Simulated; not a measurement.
# Collinear magnetic orders of Tl2NiF4

Aim: find out whether Tl2NiF4 carries moments, and which collinear order costs least.

Main program and level: unnamed code; PBEsol with U = 6 eV on Ni d; plane-wave spin-polarised DFT, collinear, default PAW files, self-consistent single point.

## (1) Set-up

It takes space group I4/mmm (No. 139, tetragonal). Conventional cell: a = 4.052 Å, b = 4.052 Å, c = 13.887 Å, α = 90.00°, β = 90.00°, γ = 90.00°. Nearest to Tl lie 9 F at 2.87 to 2.90 Å. Ni has 6 F at 1.98 to 2.03 Å nearest. Nearest to F lie 1 Ni at 1.98 Å. Nearest to F lie 2 Ni at 2.03 Å. Farther neighbours and most contacts between anions are not listed.

As a file:

```cif
data_structure
_symmetry_space_group_name_H-M 'P 1'
_symmetry_Int_Tables_number 1
_cell_length_a 7.5112
_cell_length_b 7.5112
_cell_length_c 7.5112
_cell_angle_alpha 148.706
_cell_angle_beta 148.706
_cell_angle_gamma 44.845
_cell_volume 113.99
loop_
_atom_site_label
_atom_site_type_symbol
_atom_site_fract_x
_atom_site_fract_y
_atom_site_fract_z
_atom_site_occupancy
Tl1 Tl 0.35042 0.35042 0.00000 1
Tl2 Tl 0.64958 0.64958 0.00000 1
Ni3 Ni 0.00000 0.00000 0.00000 1
F4 F 0.14268 0.14268 0.00000 1
F5 F 0.85732 0.85732 0.00000 1
F6 F 0.50000 0.00000 0.50000 1
F7 F 0.00000 0.50000 0.50000 1
```

## (2) Start 1: ferro +

The first start has every moment pointing the same way.

Input file input.yaml:

```yaml
crystal:
  lattice:
    - [-2.02587001, 2.02587001, 6.94334045]
    - [2.02587001, -2.02587001, 6.94334045]
    - [2.02587001, 2.02587001, -6.94334045]
  atoms:
    - { symbol: Tl, position: [0.35042292, 0.35042292, 0.0] }
    - { symbol: Tl, position: [0.64957708, 0.64957708, 0.0] }
    - { symbol: Ni, position: [0.0, 0.0, 0.0], spin: 2.0 }
    - { symbol: F, position: [0.14268283, 0.14268283, 0.0] }
    - { symbol: F, position: [0.85731717, 0.85731717, 0.0] }
    - { symbol: F, position: [0.5, 0.0, 0.5] }
    - { symbol: F, position: [0.0, 0.5, 0.5] }
magnetization:
  spin_polarized: true
kpoints:
  mp_grid: { grid: [8, 8, 8] }
hamiltonian:
  xc: pbesol
  hubbard:
    sites: [{ species: Ni, l: d, u_eff: 6.0 }]
    projectors: ortho-atomic
scf:
  occupations: { method: fermi_dirac, width: 0.1 }
checkpoint:
  write: ground.run
  compress: false
  write_wavefunctions: false
  write_every: 100000
```

Launch:

```
$ dft run input.yaml --threads 4 --pin off --max-ram 8192MiB --backend cpu --events-out ev --progress --plain --runs-dir out
```

Numbers of over 12 decimals in the logs are rounded to 6 here.

The program printed:

```text
basis.fft_grid_basis auto: the FFT boxes are laid along the combinations [[1, 0, 1], [0, 1, 1], [0, 0, 1]] of the cell's own vectors, 4.052, 4.052 and 7.511 Å long. The dense box has 30×30×54 points. Along the cell's own vectors, as sized, it would have 54×54×54, 3.24 times as many. Of the 16 symmetry operations that the crystal satisfies within crystal.symmetry.tolerance (time reversal apart; of a slab, those that k [...]
Engine: dft, x86_64-unknown-linux-gnu
Pseudopotentials: kind: paw
Pseudopotential: Tl, paw, valence charge 13, recommended cutoff 420 eV (normal), Tl.paw
Pseudopotential: Ni, paw, valence charge 18, recommended cutoff 420 eV (normal), Ni.paw
Pseudopotential: F, paw, valence charge 7, recommended cutoff 420 eV (normal), F.paw
Functional definition: PBEsol
  exchange = pbesol_x
  correlation = pbesol_c
Crystal: 7 atoms, lattice volume = 113.986 Å³
Basis set: ecut = 420 eV, 2251 PW (Γ), FFT grids on a1+a3, a2+a3, a3
Bands: 45, of which v1, the nominal top of the filled ones, is band 36 counted from 1 (35 counted from 0)
Symmetry: 16 space group operations
Space group: I4/mmm (ITA 139), of the structure as read, at distance tolerance 4.8e-5 Å
Magnetic group: BNS 139.531 (UNI 1191), of the structure as read, at distance tolerance 4.8e-5 Å
k-points: 59 of 512
Non-local potential: Tl, projectors of the file, l = 0: 2, l = 1: 2, l = 2: 2, l = 3: 1
Non-local potential: Ni, projectors of the file, l = 0: 3, l = 1: 2, l = 2: 3, l = 3: 1
Non-local potential: F, projectors of the file, l = 0: 2, l = 1: 2, l = 2: 1
PAW form: soft (Blöchl's): semilocal exchange-correlation on the pseudo side does not see the compensation charge
PAW frozen core: Tl, regenerated for the run's functional, and the local potential with it (the file was generated under x = pbe(κ = 0.804, μ = 0.219515), c = pbe(β = 0.066725))
PAW frozen core: Ni, regenerated for the run's functional, and the local potential with it (the file was generated under x = pbe(κ = 0.804, μ = 0.219515), c = pbe(β = 0.066725))
PAW frozen core: F, regenerated for the run's functional, and the local potential with it (the file was generated under x = pbe(κ = 0.804, μ = 0.219515), c = pbe(β = 0.066725))
PAW one-centre angular grid: Tl, 590 points (default); XC on 64 Gauss nodes
PAW one-centre angular grid: Ni, 590 points (default); XC on 64 Gauss nodes
PAW one-centre angular grid: F, 110 points (default); XC on 64 Gauss nodes
Initial density: superposition of atomic densities (chi_scale 0.1, normalization cell, long waves kept (reshape's long-wave potential 0.90 eV rms))
Starting moments: Σ|m| = 2 μB on 1 of 7 sites
Initial wavefunctions: pseudopotential atomic-orbital guess
Functional: x = pbesol(κ = 0.804, μ = 0.123457), c = pbesol(β = 0.046)
SCF iter   1: F=—  HF=-31618.055148 eV  |F-HF|=—  |Δ(HF+E_count)|=         —  Δρ=2.49e-1 (↑1.39e-1 ↓2.49e-1)  dr2=1.36e2  dr2_m=6.92e0  M=0.417 μB ∫|m|=0.439 μB  β_m=0.30  ethr=3.10e-3  ⟨swp⟩=7.5  Hψ=20577  notcnv=0  defer=7
preconditioner: auto → Kerker (q_TF=auto, 2.527 Å⁻¹)  [metal: Δε(μ)=0.011 eV  Ē_g=13.989 eV  σ=0.100 eV  W_gap=0.03  n_scr=32 (ndim 8)  ℏωp=27.8 eV  f_vac=0.021  D(μ)=5.47/eV (n_scr^D=50)]
spin=Collinear: Kerker preconditioning applied to the charge; magnetization (m = ρ↑ − ρ↓) channel mixes plain (no charge-response kernel on spin).
SCF iter   2: F=—  HF=-31597.747897 eV  |F-HF|=—  |Δ(HF+E_count)|=    2.03e1  Δρ=5.77e-2 (↑3.23e-2 ↓5.77e-2)  dr2=7.60e0  dr2_m=5.72e-1  M=1.973 μB ∫|m|=1.980 μB  β_m=1.00  ethr=3.10e-3  ⟨swp⟩=4.0  Hψ=14296  notcnv=0  defer=227
SCF iter   3: F=—  HF=-31597.102136 eV  |F-HF|=—  |Δ(HF+E_count)|=   6.46e-1  Δρ=2.76e-2 (↑2.24e-2 ↓2.76e-2)  dr2=3.99e0  dr2_m=3.29e-2  M=1.996 μB ∫|m|=2.032 μB  β_m=1.00  ethr=3.10e-3  ⟨swp⟩=2.4  Hψ=11350  notcnv=0  defer=227
SCF iter   4: F=—  HF=-31597.146664 eV  |F-HF|=—  |Δ(HF+E_count)|=   4.45e-2  Δρ=1.26e-2 (↑1.26e-2 ↓1.18e-2)  dr2=1.56e0  dr2_m=1.37e-2  M=2.000 μB ∫|m|=2.042 μB  β_m=0.30  ethr=3.10e-3  ⟨swp⟩=2.6  Hψ=11321  notcnv=0  defer=240
Mixer restart at iter 4: flushing history
spin-set hold released at iteration 4 (site moments contracting): the magnetisation degrees of freedom join the quasi-Newton model from the next iteration; the mixer history was flushed
SCF iter   5: F=—  HF=-31597.567267 eV  |F-HF|=—  |Δ(HF+E_count)|=   4.21e-1  Δρ=1.26e-2 (↑8.88e-3 ↓1.26e-2)  dr2=1.26e0  dr2_m=2.68e-2  M=2.000 μB ∫|m|=2.045 μB  β_m=0.65  ethr=2.16e-3  ⟨swp⟩=1.5  Hψ=5398  notcnv=0  defer=240
SCF iter   6: F=—  HF=-31598.023135 eV  |F-HF|=—  |Δ(HF+E_count)|=   4.56e-1  Δρ=1.02e-2 (↑1.02e-2 ↓8.73e-3)  dr2=5.65e-1  dr2_m=8.78e-4  M=2.000 μB ∫|m|=2.037 μB  β_m=0.58  ethr=1.75e-3  ⟨swp⟩=3.3  Hψ=10385  notcnv=0  defer=226
SCF iter   7: F=—  HF=-31597.846526 eV  |F-HF|=—  |Δ(HF+E_count)|=   1.77e-1  Δρ=2.99e-3 (↑2.99e-3 ↓2.96e-3)  dr2=2.45e-1  dr2_m=2.51e-4  M=2.000 μB ∫|m|=2.036 μB  β_m=0.79  ethr=7.84e-4  ⟨swp⟩=3.1  Hψ=11494  notcnv=0  defer=190
SCF iter   8: F=—  HF=-31597.812707 eV  |F-HF|=—  |Δ(HF+E_count)|=   3.38e-2  Δρ=2.24e-3 (↑2.07e-3 ↓2.24e-3)  dr2=9.56e-2  dr2_m=6.21e-5  M=2.000 μB ∫|m|=2.033 μB  β_m=0.88  ethr=3.41e-4  ⟨swp⟩=2.0  Hψ=5842  notcnv=0  defer=190
SCF iter   9: F=—  HF=-31597.785818 eV  |F-HF|=—  |Δ(HF+E_count)|=   2.69e-2  Δρ=2.13e-3 (↑2.13e-3 ↓1.98e-3)  dr2=1.93e-2  dr2_m=2.54e-5  M=2.000 μB ∫|m|=2.034 μB  β_m=0.76  ethr=1.33e-4  ⟨swp⟩=2.4  Hψ=8461  notcnv=0  defer=173
SCF iter  10: F=—  HF=-31597.782754 eV  |F-HF|=—  |Δ(HF+E_count)|=   3.06e-3  Δρ=7.19e-4 (↑5.92e-4 ↓7.19e-4)  dr2=3.05e-3  dr2_m=2.97e-5  M=2.000 μB ∫|m|=2.034 μB  β_m=0.88  ethr=2.67e-5  ⟨swp⟩=2.1  Hψ=8950  notcnv=0  defer=168
SCF iter  11: F=—  HF=-31597.783411 eV  |F-HF|=—  |Δ(HF+E_count)|=   6.58e-4  Δρ=4.66e-4 (↑2.88e-4 ↓4.66e-4)  dr2=7.15e-4  dr2_m=2.17e-5  M=2.000 μB ∫|m|=2.035 μB  β_m=0.89  ethr=4.23e-6  ⟨swp⟩=2.2  Hψ=8374  notcnv=0  defer=167
SCF iter  12: F=—  HF=-31597.783461 eV  |F-HF|=—  |Δ(HF+E_count)|=   4.95e-5  Δρ=2.33e-4 (↑1.30e-4 ↓2.33e-4)  dr2=1.07e-4  dr2_m=9.15e-6  M=2.000 μB ∫|m|=2.035 μB  β_m=0.86  ethr=9.94e-7  ⟨swp⟩=2.0  Hψ=7594  notcnv=0  defer=167
SCF iter  13: F=—  HF=-31597.783467 eV  |F-HF|=—  |Δ(HF+E_count)|=   5.72e-6  Δρ=8.34e-5 (↑8.34e-5 ↓7.39e-5)  dr2=1.72e-5  dr2_m=6.65e-8  M=2.000 μB ∫|m|=2.035 μB  β_m=0.86  ethr=1.49e-7  ⟨swp⟩=2.0  Hψ=8919  notcnv=0  defer=167
SCF iter  14: F=—  HF=-31597.783469 eV  |F-HF|=—  |Δ(HF+E_count)|=   1.89e-6  Δρ=1.81e-5 (↑1.81e-5 ↓1.58e-5)  dr2=1.47e-6  dr2_m=9.70e-9  M=2.000 μB ∫|m|=2.035 μB  β_m=0.93  ethr=2.38e-8  ⟨swp⟩=2.0  Hψ=9007  notcnv=0  defer=167
SCF iter  15: F=—  HF=-31597.783469 eV  |F-HF|=—  |Δ(HF+E_count)|=   8.82e-7  Δρ=6.13e-6 (↑6.13e-6 ↓5.52e-6)  dr2=1.57e-7  dr2_m=3.04e-10  M=2.000 μB ∫|m|=2.035 μB  β_m=0.94  ethr=2.05e-9  ⟨swp⟩=2.0  Hψ=8202  notcnv=0  defer=167
SCF iter  16: F=-31597.783469 eV  HF=-31597.783469 eV  |F-HF|=5.59e-8  |Δ(HF+E_count)|=   7.00e-8  Δρ=6.15e-6 (↑4.81e-6 ↓6.15e-6)  dr2=8.26e-8  dr2_m=9.43e-10  M=2.000 μB ∫|m|=2.035 μB  ethr=1.39e-10  ⟨swp⟩=3.0  Hψ=12727  notcnv=0
SCF 1 converged in 16 iterations: F = -31597.783469 eV  dr2 = 8.26e-8
  greatest PAW one-centre occupation: 1.002 electrons in one spin orbital (limit 2), on the Ni atom at site 2 (counted from 0), in its partial waves of l = 1
Symmetry: 8 space group operations
k-points: 78 of 512
Initial density: read from a saved state, or passed on in memory by an earlier SCF of this step, an earlier step, the calling program or the single point that the run made first
Starting moments: Σ|m| = 2 μB on 1 of 7 sites; this step starts from the density that it was given
Initial wavefunctions: those read from a saved state, or passed on in memory by an earlier step or the calling program
iter 1 solved again at ethr=1.15e-10 eV; its pass at ethr=1.39e-6 eV (dr2=8.27e-8 eV) is discarded
SCF iter   1: F=—  HF=-31597.783469 eV  |F-HF|=—  |Δ(HF+E_count)|=         —  Δρ=6.17e-6 (↑4.81e-6 ↓6.17e-6)  dr2=8.28e-8  dr2_m=9.53e-10  M=2.000 μB ∫|m|=2.035 μB  ethr=1.15e-10  ⟨swp⟩=1.0  Hψ=31525  notcnv=0
preconditioner: auto → Resta (q_TF=auto, 2.527 Å⁻¹)  ε∞=4.9  [insulator: Δε(μ)=3.253 eV  Ē_g=14.172 eV  σ=0.100 eV  W_gap=1.00  n_scr=32 (ndim 8)  ℏωp=27.8 eV  f_vac=0.053  D(μ)=0.00/eV (n_scr^D=0)  ε∞_Penn≈4.9]
spin=Collinear: Resta preconditioning applied to the charge; magnetization (m = ρ↑ − ρ↓) channel mixes plain (no charge-response kernel on spin).
an SCF along what the orbitals of the run's state read of its open shells (or to have them read: on a GPU, or by another smearing), with 8 of the crystal's symmetry operations given up (78 k-points in place of 59), reached no lower state that the run goes on to. This is no proof of a minimum
SCF converged after 16 iterations
Magnetization: 2.0000 μB (37.0000 up, 35.0000 down)
Absolute magnetization: 2.0334 μB (∫|ρ↑−ρ↓|, with the PAW one-centre terms)
Spin contamination: 0.0016 ħ² per cell (⟨S²⟩ above its minimum at these occupations)
Per-site moments (μB) at R_I (Å): [(0.00123383, 1.182477), (0.00123383, 1.182477), (1.740960, 0.817324), (0.031443, 0.817324), (0.031443, 0.817324), (0.050387, 0.835671), (0.050387, 0.835671)]
Free energy (F): -31597.783469 eV
Harris-Foulkes:  -31597.783469 eV  (|F-HF|=5.59e-8)
Internal energy: -31597.783469 eV  (E = F + TS)
E sigma→0 (E₀):  -31597.783469 eV
Entropy (-TS):   -0.000000 eV (-0.000 meV/atom)
Fermi energy:    7.441266 eV
--- Per-component energies (eV) ---
  E_band       = -622.236849
  E_kinetic    = 1758.501520
  E_local      = -10137.001542  (includes V_loc(G=0)·N_el)
  E_nonlocal   = 1579.314976
  E_hartree    = 4160.426194
  E_xc         = -853.437623
  E_vxc        = -794.413735  (∫ρ·V_xc dr)
  E_hubbard    = 0.637941  (on-site DFT+U / exact-exchange correction)
  E_vhub       = -23.355540  (the Hubbard potential's part of the band-sum identity)
  E_paw        = -22400.528915  (= ΣΔE_a)
  E_vpaw       = -1326.154451  (= ΣTr[D̂ρ^β])
  E_aug_tail   = 0.008963  (compensation charges beyond the density's cutoff)
  E_ewald      = -5706.148571
  E_core_change = 0.443589  (= ΣΔE_core)
  E_smearing   = -0.000000  (= −TS)
  E_closure    = -0.000000  (closes the sum)
  Σ components = -31597.783469   (vs F -31597.783469, Δ=0.00e0)
Occupation matrices written to <dir>
```

Wall time 20 s (4 threads of Intel Xeon Platinum 8488C (Sapphire Rapids), shared host); peak memory 1.6 GiB; 52 s of CPU time.

In the SCF lines HF is the Harris–Foulkes energy and dr2 the Hartree energy of the density residual, in eV; the loop may stop once dr2 is under the threshold and the program's other checks hold. Hψ counts applications of the Hamiltonian.

Site moment by atom:

```
atom  site moment (μB)
 Tl1              0.00
 Tl2              0.00
 Ni3              1.74
  F4              0.03
  F5              0.03
  F6              0.05
  F7              0.05
```

The run ends ferromagnetic, with moments up to 1.74 μB.

## (3) Order 2, typed as antiferro q=(0,0,1/2) +−

Wavevectors q are in fractions of the reciprocal vectors of the first cell as typed.

Opposed moments come next; the k mesh has the same density, so that energies compare.

The shells start from the occupation matrices of the lowest run so far, in the hope that the orders share one orbital state.

This order needs a doubled cell of 14 atoms.

Input file input.yaml:

```yaml
crystal:
  lattice:
    - [-2.02587001, 2.02587001, 6.94334045]
    - [2.02587001, -2.02587001, 6.94334045]
    - [4.05174002, 4.05174002, -13.8866809]
  atoms:
    - { symbol: Tl, position: [0.35042292, 0.35042292, 0.0] }
    - { symbol: Tl, position: [0.35042292, 0.35042292, 0.5] }
    - { symbol: Tl, position: [0.64957708, 0.64957708, 0.0] }
    - { symbol: Tl, position: [0.64957708, 0.64957708, 0.5] }
    - { symbol: Ni, position: [0.0, 0.0, 0.0], spin: 2.0 }
    - { symbol: Ni, position: [0.0, 0.0, 0.5], spin: -2.0 }
    - { symbol: F, position: [0.14268283, 0.14268283, 0.0] }
    - { symbol: F, position: [0.14268283, 0.14268283, 0.5] }
    - { symbol: F, position: [0.85731717, 0.85731717, 0.0] }
    - { symbol: F, position: [0.85731717, 0.85731717, 0.5] }
    - { symbol: F, position: [0.5, 0.0, 0.25] }
    - { symbol: F, position: [0.5, 0.0, 0.75] }
    - { symbol: F, position: [0.0, 0.5, 0.25] }
    - { symbol: F, position: [0.0, 0.5, 0.75] }
magnetization:
  spin_polarized: true
kpoints:
  mp_grid: { grid: [8, 8, 4] }
hamiltonian:
  xc: pbesol
  hubbard:
    occupation_matrices:
      a2_more:
        matrix:
          - [0.9969, 0.0, 0.0, 0.0, 0.0]
          - [0.0, 0.998, 0.0, 0.0, 0.0]
          - [0.0, 0.0, 0.998, 0.0, 0.0]
          - [0.0, 0.0, 0.0, 0.9977, 0.0]
          - [0.0, 0.0, 0.0, 0.0, 0.998]
      a2_less:
        matrix:
          - [0.1293, 0.0, 0.0, 0.0, 0.0]
          - [0.0, 0.998, 0.0, 0.0, 0.0]
          - [0.0, 0.0, 0.998, 0.0, 0.0]
          - [0.0, 0.0, 0.0, 0.0952, 0.0]
          - [0.0, 0.0, 0.0, 0.0, 0.998]
    sites:
      - { site: 4, l: d, u_eff: 6.0, starting_ns: [{ spin: up, occupation_matrix: a2_more }, { spin: down, occupation_matrix: a2_less }] }
      - { site: 5, l: d, u_eff: 6.0, starting_ns: [{ spin: up, occupation_matrix: a2_less }, { spin: down, occupation_matrix: a2_more }] }
    projectors: ortho-atomic
scf:
  occupations: { method: fermi_dirac, width: 0.1 }
  lower_state_search: "off"
checkpoint:
  write: ground.run
  compress: false
  write_wavefunctions: false
  write_every: 100000
```

The program printed:

```text
[...]
Crystal: 14 atoms, lattice volume = 227.972 Å³
Basis set: ecut = 420 eV, 4493 PW (Γ), FFT grids on a1+a2+a3, a2, −a1+a2
Bands: 89, of which v1, the nominal top of the filled ones, is band 72 counted from 1 (71 counted from 0)
Symmetry: 8 space group operations
[...]
k-points: 55 of 256
[...]
Starting moments: Σ|m| = 4 μB on 2 of 14 sites
Starting magnetic order: antiferromagnet; a translation exchanges its spin sublattices: spin-degenerate at every k-point
[...]
SCF iter   1: F=—  HF=-63232.146216 eV  |F-HF|=—  |Δ(HF+E_count)|=         —  Δρ=1.89e-1 (↑1.89e-1 ↓1.89e-1)  dr2=2.47e2  dr2_m=1.07e1  M=0.000 μB ∫|m|=0.952 μB  β_m=0.30  ethr=3.10e-3  ⟨swp⟩=4.8  Hψ=16650  notcnv=0  defer=128
[...]
SCF iter  13: F=-63195.657538 eV  HF=-63195.657538 eV  |F-HF|=1.02e-8  |Δ(HF+E_count)|=   4.83e-7  Δρ=2.13e-6 (↑2.13e-6 ↓2.13e-6)  dr2=8.19e-8  dr2_m=6.74e-11  M=0.000 μB ∫|m|=3.903 μB  ethr=6.94e-11  ⟨swp⟩=2.0  Hψ=12100  notcnv=0
SCF 1 converged in 13 iterations: F = -63195.657538 eV  dr2 = 8.19e-8
[...]
SCF converged after 13 iterations
Magnetization: 0.0000 μB (72.0000 up, 72.0000 down)
Absolute magnetization: 3.9011 μB (∫|ρ↑−ρ↓|, with the PAW one-centre terms)
[...]
Per-site moments (μB) at R_I (Å): [(0.00150242, 1.182477), (-0.00150242, 1.182477), (0.00150242, 1.182477), (-0.00150242, 1.182477), (1.718575, 0.817324), (-1.718575, 0.817324), (0.027971, 0.817324), (-0.027971, 0.817324), (0.027971, 0.817324), (-0.027971, 0.817324), (-1.4546570955727056e-16, 0.835671), (1.529364191729851e-16, 0.835671), (2.289369393070256e-16, 0.835671), (-2.1155664579179383e-16, 0.835671)]
Free energy (F): -63195.657538 eV
[...]
Internal energy: -63195.657538 eV  (E = F + TS)
E sigma→0 (E₀):  -63195.657538 eV
Entropy (-TS):   -0.000000 eV (-0.000 meV/atom)
Fermi energy:    7.439478 eV
[...]
--- Specified on-site occupations, and those of the state reported ---
  electrons in the specified blocks: 16.4142 specified, 16.4503 found
  site 4 (l=d) ↓: largest change of an orbital's occupation 0.0133; electrons 3.2185 specified, 3.2360 found; spectral distance 0.0140
  site 5 (l=d) ↑: largest change of an orbital's occupation 0.0133; electrons 3.2185 specified, 3.2360 found; spectral distance 0.0140
[...]
Occupation matrices written to <dir>
```

The job ended after 18 s (4 threads; peak memory 2.1 GiB).

Site moment by atom:

```
atom  site moment (μB)
 Tl1              0.00
 Tl2              0.00
 Tl3              0.00
 Tl4              0.00
 Ni5              1.72
 Ni6             -1.72
  F7              0.03
  F8             -0.03
  F9              0.03
 F10             -0.03
 F11              0.00
 F12              0.00
 F13              0.00
 F14              0.00
```

The run ends antiferromagnetic, with moments up to 1.72 μB, 6.47 meV an atom below the first run in free energy.

(Continued in part 2 of 2.)

[Logs and program files are shortened in this print: banners, set-up blocks, solver, clock and traceback lines can be left out without a mark of their own.]

[Logs are printed without paths, hosts, clocks, repeated set-up lines and the standing remarks that a program may print on its own settings, such as how far it seeks lower states.]

[Hosts, paths, dates, database ids (printed as entryN), source tags and the programs' standing remarks are cut or masked in the printed files.]

[Where a cell is said to come from a database of computed structures, the database is the Materials Project.]
